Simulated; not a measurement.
# TbCuGe: unfolded bands, part 2 of 3

Aim: the bands of TbCuGe unfolded onto the small cell's zone, to see what the superstructure does to them. Spin–orbit coupling is left out of the bands unless a step names it.

DFT, LDA+U, plane-wave PAW, default files, scalar-relativistic.

So far: The starting structure; Effective bands.

In doubt: a part-filled 4f shell, where there is one, can sit in one of many states, so energies may not be the lowest and differences between runs may mislead.

### 2. Effective bands (continued)

Peaks of A(k,E) at the labelled points: for each region the eleven nearest the zero at most, each over 6 % of that point's highest, and the highest may be left out; weight and spread sum the levels within three half widths or 0.3 eV, so near peaks share levels. Peaks of the spectral function, the first 40 of 48 rows:

```
point  weight on  E (eV)  A (1/eV)  weight near the peak  rms spread of levels (eV)
    Γ      total   -4.22     7.156                 5.016                      0.191
    Γ      total   -3.86     6.603                 7.946                      0.308
    Γ      total    -3.5     7.062                  7.07                      0.264
    Γ      total    -3.2     6.372                 6.052                      0.242
    Γ      total   -1.02     5.533                 3.593                      0.102
    Γ      total   -0.88     5.559                 3.593                      0.102
    Γ      total   -0.12     2.645                 1.737                      0.186
    Γ      total    0.24     2.677                 2.424                       0.32
    Γ      total    0.94     3.563                 3.174                       0.26
    M      total   -3.48     10.52                 9.171                      0.171
    M      total   -3.28     11.79                 9.329                      0.173
    M      total   -1.48     1.894                 0.949                      0.125
    M      total   -0.88     4.381                 2.117                      0.147
    M      total   -0.26     2.421                 1.457                       0.14
    M      total       0     2.573                 2.337                      0.261
    M      total    0.36     2.737                 2.489                       0.28
    M      total     0.7     2.544                 1.744                      0.174
    K      total    -8.6     11.11                  8.08                      0.174
    K      total   -7.62     2.677                 1.022                      0.012
    K      total   -4.72       4.4                 2.718                      0.176
    K      total    -4.2     5.758                 2.824                       0.09
    K      total   -3.12     11.96                 8.195                      0.163
    K      total   -1.38     1.274                 0.702                       0.14
    A      total   -8.54     10.02                 7.038                      0.116
    A      total   -7.66     2.546                 1.012                      0.016
    A      total   -4.66      4.34                 4.491                       0.23
    A      total   -4.24     7.626                 5.984                       0.26
    A      total   -3.86      6.61                 8.054                      0.319
    A      total   -3.48     7.498                  6.93                      0.261
    A      total    -3.2     6.153                 5.948                      0.235
    A      total    0.88     7.917                 7.425                      0.206
    A      total     1.2     8.555                 5.728                      0.161
    L      total   -4.14     5.776                 3.037                      0.182
    L      total    -3.5     10.96                 9.829                      0.189
    L      total   -3.28     12.09                 9.671                      0.184
    L      total   -2.32     3.612                  1.89                      0.098
    L      total    -2.2     3.601                  1.89                      0.098
    L      total    -1.5     4.909                 3.051                      0.125
    L      total   -0.26     1.021                 0.543                       0.14
    L      total   -0.02     0.963                 0.663                       0.23
```

The DOS has structure finer than the step of the table below, so its rows give means over 1 eV, whole bins alone (the curve runs from -25.5 to 0.975 eV). Peaks (eV: height): total -24.0: 200, -23.3: 31.4, -8.7: 44.7, -8.5: 64.4; Cu 3d -3.5: 18.2, -3.3: 27.3; Tb 4f -8.7: 41.4, -8.5: 59.9, -7.6: 19.9, -4.2: 13.5; Tb 5d -8.4: 1.10, -3.7: 1.20, -1.0: 2.48, 0.6: 3.27; Ge 4p -4.5: 1.72, -3.7: 2.11, -2.0: 1.78, -1.0: 3.32.

* holds the states left over by the projection beside any projected weight of its own, shared among the starred shells. DOS against E, zero at the Fermi level; means over each step; 7 of 12 lines; values in states/eV/cell:

```
E (eV)   total    Cu 3d    Tb 4f    Tb 5d    Ge 4p    Ge 4s    Cu 4s
   -25       0        0        0        0        0        0        0
   -24    20.6  0.00417   9.6e-4   0.0106  0.00956  0.00207  0.00583
   -23    5.42  0.00480   4.7e-4   0.0181   0.0421  0.00624   0.0118
   -22    3.77  0.00433   2.3e-4   0.0198   0.0501   0.0109   0.0187
   -21    2.23  0.00309   1.5e-4  0.00679   0.0162  0.00106  0.00182
   -20       0        0        0        0        0        0        0
   -19       0        0        0        0        0        0        0
   -18       0        0        0        0        0        0        0
   -17       0        0        0        0        0        0        0
   -16       0        0        0        0        0        0        0
   -15       0        0        0        0        0        0        0
   -14       0        0        0        0        0        0        0
   -13       0        0        0        0        0        0        0
   -12       0        0        0        0        0        0        0
   -11       0        0        0        0        0        0        0
   -10   0.416  0.00546  0.00938   0.0140  0.00707    0.170   0.0743
    -9    11.9    0.108     9.27    0.533   0.0365     1.43    0.228
    -8    5.67   0.0513     4.67    0.224  0.00894    0.610   0.0498
    -7       0        0        0        0        0        0        0
    -6  0.0282  0.00159        0  0.00871  0.00974   4.1e-4  0.00390
    -5    2.45    0.457   0.0268    0.530    0.835   0.0608    0.335
    -4    10.7     6.34     1.94    0.661     1.29   0.0494    0.150
    -3    12.3     10.8   0.0628    0.635    0.425    0.107    0.185
    -2    3.51    0.877   0.0181    0.866     1.34   0.0885   0.0830
    -1    4.48    0.686   0.0434     1.49     1.98   0.0404   0.0467
     0    2.00    0.171   0.0277     1.29    0.353   0.0126   0.0231
```

Simulated valence spectra by photon energy, shown to 13 eV, since a deeper line would dwarf them at some energies; the 100 % can be that line's tail at the edge; this run's widths, added to any smearing of the DOS itself: Gaussian 0.35 eV, Lorentzian 0.05 eV plus 0.08 an eV of depth. Intensity against binding energy, zero at the Fermi level; values in % of the maximum within 13 eV:

```
binding energy (eV)  21.2 eV  60 eV  150 eV  1486.7 eV  9251.7 eV
               -1.0    0.820  0.536   0.681      0.602       1.40
               -0.5     1.29  0.696   0.847      0.751       1.72
                0.0     7.33   1.62    1.62       1.89       5.10
                0.5     22.7   4.07    3.72       4.90       14.1
                1.0     52.1   9.01    7.94       10.7       32.8
                1.5     35.6   8.06    7.51       8.38       25.6
                2.0     33.2   10.6    10.2       9.05       25.3
                2.5     28.3   17.6    17.6       10.7       20.3
                3.0     68.8   65.9    65.8       32.0       31.9
                3.5     93.3   90.3    91.0       44.6       38.2
                4.0     50.6   45.7    53.2       38.0       34.2
                4.5     31.0   20.4    25.9       23.4       32.2
                5.0     17.5   7.53    8.82       8.60       19.8
                5.5     7.04   3.69    4.86       4.95       9.67
                6.0     3.18   2.80    4.34       4.61       6.63
                6.5     2.43   3.16    5.53       6.27       7.47
                7.0     2.91   5.26    10.1       11.9       11.5
                7.5     5.45   12.4    24.7       29.7       23.9
                8.0     9.78   19.2    38.2       46.7       47.0
                8.5     20.0   39.1    78.2       96.1       95.9
                9.0     14.7   25.6    50.7       63.1       77.5
                9.5     5.99   9.11    17.6       22.5       39.6
               10.0     2.64   4.09    7.84       10.0       20.4
               10.5     1.42   2.33    4.48       5.62       11.3
               11.0    0.913   1.56    3.00       3.69       7.70
               11.5        -   1.16    2.23       2.72       6.29
               12.0        -  0.924    1.79       2.16       5.72
               12.5        -  0.781    1.51       1.83       5.54
```

Maxima picked by a test of local sharpness, so broad peaks and shoulders can be missing; peaks within 0.45 eV of a curve's cut are left out. Valence peaks, by row:

```
photon energy (eV)  binding energy (eV)  height (% of the maximum within 13 eV)  main shell  its share (%)
              21.2                  8.6                                   20.78       Tb 4f          53.37
              21.2                 3.35                                     100       Cu 3d          80.88
              21.2                    1                                   52.61       Tb 5d           62.6
                60                23.95                                   22.29       Ge 3d          85.06
                60                  8.6                                   40.68       Tb 4f          94.73
                60                  3.3                                     100       Cu 3d          97.71
                60                 1.05                                   9.137       Cu 3d          72.49
               150                   24                                   60.98       Ge 3d          98.61
               150                  8.6                                   81.32       Tb 4f          97.85
               150                  3.3                                     100       Cu 3d          96.92
               150                 1.05                                   8.077       Cu 3d          81.34
              1487                 23.9                                   55.99       Ge 3d          78.03
              1487                  8.6                                     100       Tb 4f          94.81
              1487                 4.15                                   39.32       Tb 4f          64.03
              1487                 3.35                                   47.52       Cu 3d           86.2
              1487                    1                                    10.8       Tb 5d          32.23
              9252                 23.3                                   263.4       Tb 5p          93.31
              9252                21.65                                   267.6       Tb 5p          98.27
              9252                 8.65                                     100       Ge 4s          47.86
              9252                  4.2                                   35.23       Tb 4f          32.76
              9252                  3.3                                   39.41       Cu 3d          49.47
              9252                 1.95                                   25.47       Ge 4p          31.64
              9252                 1.05                                   33.15       Tb 5d          40.24
```

The run (SCF, states at listed k-points, bands and DOS, LDA+U, spin-polarised, TbCuGe, 6 atoms, k-mesh 12×12×6, cutoff 420 eV, dense mesh 12×12×8) took 4.6 min on 4 threads of Arm Neoverse V1, shared host.

(Part 2 of 3 ends here.)

[Logs are printed without paths, hosts, clocks, repeated set-up lines and the standing remarks that a program may print on its own settings, such as how far it seeks lower states.]

[Hosts, paths, dates, database ids (printed as entryN), source tags and the programs' standing remarks are cut or masked in the printed files.]

[Maps of the electrostatic potential energy from the program leave out the sawtooth potential of an applied field or a dipole correction, so their vacuum need not be flat; work functions include it.]
